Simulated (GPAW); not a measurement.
## Si2Mo: convergence and level of theory in optics

Aim: to see which settings the spectrum of Si2Mo depends on, and what each costs. The cell comes from an older database entry, whose edges can differ from later determinations, mostly by under a per cent.

Main program and level: GPAW 26.7.0; DFT, PBE, plane-wave PAW (GPAW data sets), scalar-relativistic, RPA, optical limit.

The database entry behind the starting cell is an old determination (1927), so it need not match the best structure at ambient conditions.

### 1. The starting structure

The structure is tetragonal, space group I4/mmm (No. 139). Conventional cell: a = 3.200 Å, b = 3.200 Å, c = 7.861 Å, α = 90.00°, β = 90.00°, γ = 90.00°. Nearest to Mo lie 10 Si at 2.62 Å. Nearest to Si lie 5 Si at 2.61 to 2.63 Å and 5 Mo at 2.62 Å. Farther neighbours are not listed.

Structure file:

```
Mo Si
1.0
    -1.60000    1.60000    3.93050
     1.60000   -1.60000    3.93050
     1.60000    1.60000   -3.93050
Mo Si
1 2
Direct
  0.00000 0.00000 0.00000
  0.66700 0.66700 0.00000
  0.33300 0.33300 0.00000
```

### 2. Bands for the response

At the fixed density, many empty bands are solved on the mesh of the response, since the spectrum sums over them.

This step: DFT, PBE, plane-wave PAW (GPAW data sets), scalar-relativistic, bands at fixed density (GPAW 26.7.0).

File nscf.py:

```python
from ase.dft.bandgap import bandgap
from gpaw import GPAW, FermiDirac

calc = GPAW('gs.gpw').fixed_density(kpts={'size': (18, 18, 18), 'gamma': True}, nbands=36, convergence={'bands': 30},
                                    occupations=FermiDirac(0.05), txt='nscf.txt')
print('gap (eV)', bandgap(calc, output=None)[0])
print('direct gap (eV)', bandgap(calc, direct=True, output=None)[0])
calc.write('full.gpw', mode='all')
```

The run is started by

```sh
> OMP_NUM_THREADS=1 python nscf.py
```

Numbers of over 12 decimals in the logs are rounded to 6 here.

Log:

```text
Diagonalizing LCAO Hamiltonian
Converting LCAO to pw mode
convergence criteria:
- Maximum integral of absolute [eigenst]ate change: 4e-08 eV^2 / valence electron
maximum number of iterations: 150

SCF iterations
|iter     |      energy | eigst |  dens |
|iter:   1||             | +2.79 |       |
|iter:   2||             | +0.97 |       |
|iter:   3||             | -0.33 |       |
[...]
|iter:   9||             | -6.58 |       |
|iter:  10||             | -7.34 |       |
|iter:  11||             | -8.11c|       |
SCF steps: 11
  __  _  _
 | _ |_)|_||  |
 |__||  | ||/\| - 26.7.0

Versions:
  Python: 3.12.14
  ASE:    3.29.0
  Numpy:  2.5.5
  Scipy:  1.18.1
  Libxc:  7.0.0

Input parameters:
  mode=PW(ecut=400.0),
  convergence={'bands': 30},
  gpts=array([21, 21, 21]),
  kpts=MonkhorstPack(size=(18, 18, 18), gamma=True),
  maxiter=150,
  nbands=36,
  occupations=Occupations(name='fermi-dirac', width=0.05, fixmagmom=False),
  parallel={},
  xc=XC(name='PBE')

--- standard output ---
gap (eV) 0.0
direct gap (eV) 0.0
```

The job ended after 5.2 min (1 thread of Arm Neoverse V2, shared host; peak memory 0.44 GiB).

### 3. Dielectric function, RPA

Local fields let the induced charge screen the field inside the cell, which as a rule lowers ε, most along directions where the density is uneven.

This step: DFT, PBE, plane-wave PAW (GPAW data sets), scalar-relativistic, RPA, optical limit (GPAW 26.7.0).

File df.py:

```python
from gpaw.response.df import DielectricFunction

df = DielectricFunction('full.gpw', frequencies={'type': 'nonlinear', 'domega0': 0.03, 'omega2': 8},
                        ecut=80,
                        eta=0.1,
                        nbands=30,
                        rate=0.03,
                        txt='df.txt')
for direction in ['x', 'z']:
    df.get_dielectric_function(xc='RPA', direction=direction, filename=f'df_{direction}.csv')
```

The run is started by

```sh
> OMP_NUM_THREADS=1 python df.py
```

Log:

```text
Using integrator: PointIntegrator
NonLinearFrequencyDescriptor(from 0.000 to 86.247 eV, 527 points)
Nonperiodic BCs:  [False False False]
Using integrator: PointIntegrator
NonLinearFrequencyDescriptor(from 0.000 to 86.247 eV, 527 points)
Nonperiodic BCs:  [False False False]
Using integrator: PointIntegrator

Calculating chi0 body with:
    Ground state adapter containing:
    Number of spins: 1
    Number of kpoints: 5832
    Number of irreducible kpoints: 480
    Number of completely occupied states: 8
    Number of partially occupied states: 13

[...]
Integral kind: spectral function wings

Calculating drude chi0 with:
    Number of frequency points:527
    Plasma frequency decay rate: 0.03 eV

    Ground state adapter containing:
    Number of spins: 1
    Number of kpoints: 5832
    Number of irreducible kpoints: 480
    Number of completely occupied states: 8
    Number of partially occupied states: 13

Symmetries of q_c:
    Direct symmetries (Uq -> q): 16
    Indirect symmetries (TUq -> q): 0
In total 16 allowed symmetries.

480 groups of equivalent kpoints. 91.769547% reduction.

Integral kind: intraband
Plasma frequency:
[[1.8 +0.j 0.  +0.j 0.  +0.j]
 [0.  +0.j 1.8 +0.j 0.  +0.j]
 [0.  +0.j 0.  +0.j 2.65+0.j]]
```

It took 83 s on 1 thread; peak memory 0.4 GiB.

Read-outs, printed or worked out from the files:

* centre of weight of the strongest loss peak in the window: 21.31 eV

The Im ε has structure finer than the step of the table below, so its rows give means over 1 eV, whole bins alone (the curve runs from 0.305 to 25.0 eV). Peaks (eV: height): E ∥ x 4.0: 29.6, 5.6: 24.6; E ∥ z 2.5: 37.6, 6.1: 20.6.

Sum at mesh points, not converged in k. Table of Im ε by photon energy; means over each step:

```tsv
photon energy (eV)	E ∥ x	E ∥ z
1	4.23	3.94
2	6.67	19.3
3	14.3	31.2
4	25.2	19.3
5	21.3	14.9
6	21.0	18.8
7	11.3	14.1
8	6.03	6.56
9	3.87	3.46
10	2.30	2.01
11	1.55	1.17
12	1.23	0.762
13	0.865	0.606
14	0.665	0.458
15	0.433	0.326
16	0.308	0.268
17	0.236	0.190
18	0.177	0.133
19	0.156	0.119
20	0.134	0.113
21	0.125	0.0952
22	0.123	0.0813
23	0.101	0.0766
24	0.0884	0.0753
```

### 4. ALDA kernel

The adiabatic LDA kernel adds short-range exchange and correlation to the response; in crystals it binds no excitons.

This step: DFT, PBE, plane-wave PAW (GPAW data sets), scalar-relativistic, linear-response TDDFT with the ALDA kernel, optical limit (GPAW 26.7.0).

Changes to df.py since step 3:

```diff
@@ -8,3 +8,3 @@
                         txt='df.txt')
-for direction in ['x', 'z']:
-    df.get_dielectric_function(xc='RPA', direction=direction, filename=f'df_{direction}.csv')
+for direction in ['x']:
+    df.get_dielectric_function(xc='ALDA', direction=direction, filename=f'df_{direction}.csv')
```

The run is started by

```sh
> OMP_NUM_THREADS=1 python df.py
```

Log:

```text
Using integrator: PointIntegrator
NonLinearFrequencyDescriptor(from 0.000 to 86.247 eV, 527 points)
Nonperiodic BCs:  [False False False]
Using integrator: PointIntegrator
NonLinearFrequencyDescriptor(from 0.000 to 86.247 eV, 527 points)
Nonperiodic BCs:  [False False False]
Using integrator: PointIntegrator

Calculating chi0 body with:
    Ground state adapter containing:
    Number of spins: 1
    Number of kpoints: 5832
    Number of irreducible kpoints: 480
    Number of completely occupied states: 8
    Number of partially occupied states: 13

[...]
Integral kind: spectral function wings

Calculating drude chi0 with:
    Number of frequency points:527
    Plasma frequency decay rate: 0.03 eV

    Ground state adapter containing:
    Number of spins: 1
    Number of kpoints: 5832
    Number of irreducible kpoints: 480
    Number of completely occupied states: 8
    Number of partially occupied states: 13

Symmetries of q_c:
    Direct symmetries (Uq -> q): 16
    Indirect symmetries (TUq -> q): 0
In total 16 allowed symmetries.

480 groups of equivalent kpoints. 91.769547% reduction.

Integral kind: intraband
Plasma frequency:
[[1.8 +0.j 0.  +0.j 0.  +0.j]
 [0.  +0.j 1.8 +0.j 0.  +0.j]
 [0.  +0.j 0.  +0.j 2.65+0.j]]
```

The job ended after 86 s (1 thread; peak memory 0.86 GiB).

Read-outs, printed or worked out from the files:

* centre of weight of the strongest loss peak in the window: 21.27 eV

The runs together. Table of Im ε by photon energy; read off at these points:

```tsv
photon energy (eV)	base run	ALDA kernel
0.50	4.44	4.45
1.00	4.05	4.06
1.50	4.68	4.71
2.00	5.21	5.30
2.50	12.7	13.0
3.00	13.9	14.1
3.50	19.2	19.6
4.00	29.6	30.2
4.50	21.6	22.1
5.00	20.5	20.8
5.50	24.2	24.6
5.61	24.6	25.0
6.00	21.9	21.8
6.50	15.2	15.1
7.00	11.2	10.9
7.50	7.80	7.65
8.00	5.98	5.89
8.50	4.44	4.37
9.00	4.10	4.07
9.50	3.11	3.06
10.00	2.31	2.27
10.50	1.70	1.68
11.00	1.58	1.57
11.50	1.40	1.40
12.00	1.28	1.27
12.50	0.999	0.991
13.00	0.835	0.833
13.50	0.754	0.752
14.00	0.675	0.672
14.50	0.560	0.555
15.00	0.415	0.412
15.50	0.348	0.347
16.00	0.306	0.302
16.50	0.266	0.262
17.00	0.243	0.238
17.50	0.201	0.197
18.00	0.176	0.172
18.50	0.156	0.153
19.00	0.162	0.158
19.50	0.146	0.143
20.00	0.135	0.133
20.50	0.122	0.121
21.00	0.125	0.124
21.50	0.134	0.134
22.00	0.122	0.121
22.50	0.109	0.109
23.00	0.0995	0.1000
23.50	0.0994	0.0986
24.00	0.0905	0.0887
24.50	0.0771	0.0758
```

The centre of weight of the strongest loss peak stays at 21.3 eV, at about the same cost with the bands' step included (this step alone took 86 s, against 83 s). The two runs hold different numbers of directions, so their times don't compare closely.

### 5. A changed input

In this try the input is made faulty on purpose, to show what that does.

This step: DFT, PBE, plane-wave PAW (GPAW data sets), scalar-relativistic, RPA, optical limit (GPAW 26.7.0).

Changes to df.py since step 4:

```diff
@@ -7,4 +7,5 @@
                         rate=0.03,
+                        intraband=False,
                         txt='df.txt')
 for direction in ['x']:
-    df.get_dielectric_function(xc='ALDA', direction=direction, filename=f'df_{direction}.csv')
+    df.get_dielectric_function(xc='RPA', direction=direction, filename=f'df_{direction}.csv')
```

The run is started by

```sh
> OMP_NUM_THREADS=1 python df.py
```

Log:

```text
Using integrator: PointIntegrator
NonLinearFrequencyDescriptor(from 0.000 to 86.247 eV, 527 points)
Nonperiodic BCs:  [False False False]
Using integrator: PointIntegrator
NonLinearFrequencyDescriptor(from 0.000 to 86.247 eV, 527 points)
Nonperiodic BCs:  [False False False]

Calculating chi0 body with:
    Ground state adapter containing:
    Number of spins: 1
    Number of kpoints: 5832
    Number of irreducible kpoints: 480
    Number of completely occupied states: 8
    Number of partially occupied states: 13

    Linear response parametrization:
    q_c: [0.0, 0.0, 0.0]
    Number of frequency points: 527
    Planewave cutoff: 80.0
    Number of bands: 30
    Number of planewaves: 77
    Broadening (eta): 0.1

Integrating chi0 body.

Symmetries of q_c:
    Direct symmetries (Uq -> q): 16
    Indirect symmetries (TUq -> q): 0
In total 16 allowed symmetries.

480 groups of equivalent kpoints. 91.769547% reduction.

Integral kind: spectral function

Calculating chi0 optical extensions with:
    Ground state adapter containing:
    Number of spins: 1
    Number of kpoints: 5832
    Number of irreducible kpoints: 480
    Number of completely occupied states: 8
    Number of partially occupied states: 13

    Linear response parametrization:
    Number of frequency points: 527
    Planewave cutoff: 80.0
    Number of bands: 30
    Number of planewaves: 77
    Broadening (eta): 0.1
Integrating chi0 head and wings.

Symmetries of q_c:
    Direct symmetries (Uq -> q): 16
    Indirect symmetries (TUq -> q): 0
In total 16 allowed symmetries.

480 groups of equivalent kpoints. 91.769547% reduction.

Integral kind: spectral function wings
```

It took 75 s on 1 thread; peak memory 0.4 GiB.

The run finished. A setting was moved off its sound value on purpose, so it serves as a test and not as the result.

The fault put into the input: the carriers' term left out of a metal.

The cure is to go back to the base run's input.

The centre of weight of the strongest loss peak goes from 21.3 to 21.2 eV, at about the same cost with the bands' step included (this step alone took 75 s, against 83 s).

The Im ε has structure finer than the step of the table below, so its rows give means over 1 eV, whole bins alone (the curve runs from 0.305 to 25.0 eV). Peaks (eV: height): sound run 4.0: 29.6, 5.6: 24.6; this run 4.0: 29.6, 5.6: 24.6.

The runs together. Im ε against photon energy; means over each step:

```tsv
photon energy (eV)	sound run	this run
1	4.23	3.89
2	6.67	6.64
3	14.3	14.3
4	25.2	25.2
5	21.3	21.3
6	21.0	21.0
7	11.3	11.3
8	6.03	6.03
9	3.87	3.87
10	2.30	2.30
11	1.55	1.55
12	1.23	1.23
13	0.865	0.865
14	0.665	0.665
15	0.433	0.433
16	0.308	0.308
17	0.236	0.236
18	0.177	0.177
19	0.156	0.156
20	0.134	0.134
21	0.125	0.124
22	0.123	0.123
23	0.101	0.101
24	0.0884	0.0884
```

### 6. Fewer bands

Transitions reach only as high as the empty bands summed, and the bands left out also lower the static response.

Changes to df.py since step 5:

```diff
@@ -5,5 +5,4 @@
                         eta=0.1,
-                        nbands=30,
+                        nbands=17,
                         rate=0.03,
-                        intraband=False,
                         txt='df.txt')
```

The run is started by

```sh
> OMP_NUM_THREADS=1 python df.py
```

Log:

```text
Using integrator: PointIntegrator
NonLinearFrequencyDescriptor(from 0.000 to 69.634 eV, 505 points)
Nonperiodic BCs:  [False False False]
Using integrator: PointIntegrator
NonLinearFrequencyDescriptor(from 0.000 to 69.634 eV, 505 points)
Nonperiodic BCs:  [False False False]
Using integrator: PointIntegrator

Calculating chi0 body with:
    Ground state adapter containing:
    Number of spins: 1
    Number of kpoints: 5832
    Number of irreducible kpoints: 480
    Number of completely occupied states: 8
    Number of partially occupied states: 13

[...]
Integral kind: spectral function wings

Calculating drude chi0 with:
    Number of frequency points:505
    Plasma frequency decay rate: 0.03 eV

    Ground state adapter containing:
    Number of spins: 1
    Number of kpoints: 5832
    Number of irreducible kpoints: 480
    Number of completely occupied states: 8
    Number of partially occupied states: 13

Symmetries of q_c:
    Direct symmetries (Uq -> q): 16
    Indirect symmetries (TUq -> q): 0
In total 16 allowed symmetries.

480 groups of equivalent kpoints. 91.769547% reduction.

Integral kind: intraband
Plasma frequency:
[[1.8 +0.j 0.  +0.j 0.  +0.j]
 [0.  +0.j 1.8 +0.j 0.  +0.j]
 [0.  +0.j 0.  +0.j 2.65+0.j]]
```

Wall time 46 s (1 thread); peak memory 0.4 GiB.

The runs together. Im ε against photon energy; read off at these points:

```tsv
photon energy (eV)	base run	fewer bands
1.0	4.05	4.04
2.0	5.21	5.16
3.0	13.9	13.7
4.0	29.6	29.3
5.0	20.5	20.5
5.6	24.6	24.7
6.0	21.9	22.1
7.0	11.2	11.4
8.0	5.98	5.93
9.0	4.10	3.77
10.0	2.31	1.58
11.0	1.58	-
12.0	1.28	-
13.0	0.835	-
14.0	0.675	-
15.0	0.415	-
16.0	0.306	-
17.0	0.243	-
18.0	0.176	-
19.0	0.162	-
20.0	0.135	-
21.0	0.125	-
22.0	0.122	-
23.0	0.0995	-
24.0	0.0905	-
```

### 7. Coarser mesh, 12×12×12

A change of the response mesh tests the sum over the zone.

This step: DFT, PBE, plane-wave PAW (GPAW data sets), scalar-relativistic, bands at fixed density (GPAW 26.7.0).

Changes to nscf.py since step 2:

```diff
@@ -3,3 +3,3 @@
 
-calc = GPAW('gs.gpw').fixed_density(kpts={'size': (18, 18, 18), 'gamma': True}, nbands=36, convergence={'bands': 30},
+calc = GPAW('gs.gpw').fixed_density(kpts={'size': (12, 12, 12), 'gamma': True}, nbands=36, convergence={'bands': 30},
                                     occupations=FermiDirac(0.05), txt='nscf.txt')
```

The run is started by

```sh
> OMP_NUM_THREADS=1 python nscf.py
```

Log:

```text
Diagonalizing LCAO Hamiltonian
Converting LCAO to pw mode
convergence criteria:
- Maximum integral of absolute [eigenst]ate change: 4e-08 eV^2 / valence electron
maximum number of iterations: 150

SCF iterations
|iter     |      energy | eigst |  dens |
|iter:   1||             | +2.79 |       |
|iter:   2||             | +0.97 |       |
|iter:   3||             | -0.33 |       |
[...]
|iter:   8||             | -6.06 |       |
|iter:   9||             | -6.79 |       |
|iter:  10||             | -7.53c|       |
SCF steps: 10
  __  _  _
 | _ |_)|_||  |
 |__||  | ||/\| - 26.7.0

Versions:
  Python: 3.12.14
  ASE:    3.29.0
  Numpy:  2.5.5
  Scipy:  1.18.1
  Libxc:  7.0.0

Input parameters:
  mode=PW(ecut=400.0),
  convergence={'bands': 30},
  gpts=array([21, 21, 21]),
  kpts=MonkhorstPack(size=(12, 12, 12), gamma=True),
  maxiter=150,
  nbands=36,
  occupations=Occupations(name='fermi-dirac', width=0.05, fixmagmom=False),
  parallel={},
  xc=XC(name='PBE')

--- standard output ---
gap (eV) 0.0
direct gap (eV) 0.0
```

The job ended after 1.7 min (1 thread; peak memory 0.25 GiB).

### 8. Dielectric function on the coarser mesh, 12×12×12

This step: DFT, PBE, plane-wave PAW (GPAW data sets), scalar-relativistic, RPA, optical limit (GPAW 26.7.0).

Changes to df.py since step 6:

```diff
@@ -5,3 +5,3 @@
                         eta=0.1,
-                        nbands=17,
+                        nbands=30,
                         rate=0.03,
```

The run is started by

```sh
> OMP_NUM_THREADS=1 python df.py
```

Log:

```text
Using integrator: PointIntegrator
NonLinearFrequencyDescriptor(from 0.000 to 86.247 eV, 527 points)
Nonperiodic BCs:  [False False False]
Using integrator: PointIntegrator
NonLinearFrequencyDescriptor(from 0.000 to 86.247 eV, 527 points)
Nonperiodic BCs:  [False False False]
Using integrator: PointIntegrator

Calculating chi0 body with:
    Ground state adapter containing:
    Number of spins: 1
    Number of kpoints: 1728
    Number of irreducible kpoints: 163
    Number of completely occupied states: 8
    Number of partially occupied states: 13

[...]
Integral kind: spectral function wings

Calculating drude chi0 with:
    Number of frequency points:527
    Plasma frequency decay rate: 0.03 eV

    Ground state adapter containing:
    Number of spins: 1
    Number of kpoints: 1728
    Number of irreducible kpoints: 163
    Number of completely occupied states: 8
    Number of partially occupied states: 13

Symmetries of q_c:
    Direct symmetries (Uq -> q): 16
    Indirect symmetries (TUq -> q): 0
In total 16 allowed symmetries.

163 groups of equivalent kpoints. 90.567130% reduction.

Integral kind: intraband
Plasma frequency:
[[1.98+0.j 0.  +0.j 0.  +0.j]
 [0.  +0.j 1.98+0.j 0.  -0.j]
 [0.  +0.j 0.  -0.j 2.34+0.j]]
```

The job ended after 29 s (1 thread; peak memory 0.37 GiB).

This step gave:

* centre of weight of the strongest loss peak in the window: 21.28 eV

The sum runs over mesh points 0.23 Å⁻¹ apart with no interpolation, so peaks are partly noise of the mesh, and the Drude plasma energy, a sum over the Fermi surface, isn't converged.

The Im ε has structure finer than the step of the table below, so its rows give means over 1 eV, whole bins alone (the curve runs from 0.305 to 25.0 eV). Peaks (eV: height): base run 4.0: 29.6, 5.6: 24.6; dielectric function on the coarser mesh, 12×12×12 4.0: 31.6, 5.7: 25.4.

The runs together. Im ε against photon energy; means over each step:

```tsv
photon energy (eV)	base run	dielectric function on the coarser mesh, 12×12×12
1	4.23	4.15
2	6.67	6.71
3	14.3	14.0
4	25.2	25.2
5	21.3	21.4
6	21.0	21.2
7	11.3	11.2
8	6.03	5.89
9	3.87	3.87
10	2.30	2.28
11	1.55	1.53
12	1.23	1.29
13	0.865	0.850
14	0.665	0.653
15	0.433	0.448
16	0.308	0.307
17	0.236	0.235
18	0.177	0.169
19	0.156	0.163
20	0.134	0.135
21	0.125	0.121
22	0.123	0.121
23	0.101	0.106
24	0.0884	0.0864
```

The centre of weight of the strongest loss peak stays at 21.3 eV, in 33 % of the base run's time with the bands' step included (this step alone took 29 s, against 83 s). The two runs hold different numbers of directions, so their times don't compare closely.

### 9. Summary of results

```yaml
centre_of_weight_of_the_strongest_loss_peak_in_the_window_first_axis: 21.3 eV
```

What this shows: The centre of weight of the loss peak changes by under 1 % in “ALDA kernel” and “dielectric function on the coarser mesh, 12×12×12”. The carriers' damping of 0.03 eV is typed, not computed; it shapes the response at the lowest energies. In this version of GPAW the matrix elements of the optical limit are incomplete, which can lower ε − 1 by up to a tenth where first-row anions or d states rule, and shift it by more in d metals. GPAW's carrier term has the form −ωp²/(ω + i·rate)², which damps like twice the rate and fails at low energy, so the curves leave the lowest energies out. In the base run the sum runs over mesh points 0.15 Å⁻¹ apart with no interpolation, so peaks are partly noise of the mesh, and the Drude plasma energy, a sum over the Fermi surface, isn't converged.

[Machine, clock and banner lines and Python warnings are left out of the logs.]

[Logs are printed without paths, hosts, clocks, repeated set-up lines and the standing remarks that a program may print on its own settings, such as how far it seeks lower states.]

[Hosts, paths, dates, database ids (printed as entryN), source tags and the programs' standing remarks are cut or masked in the printed files.]
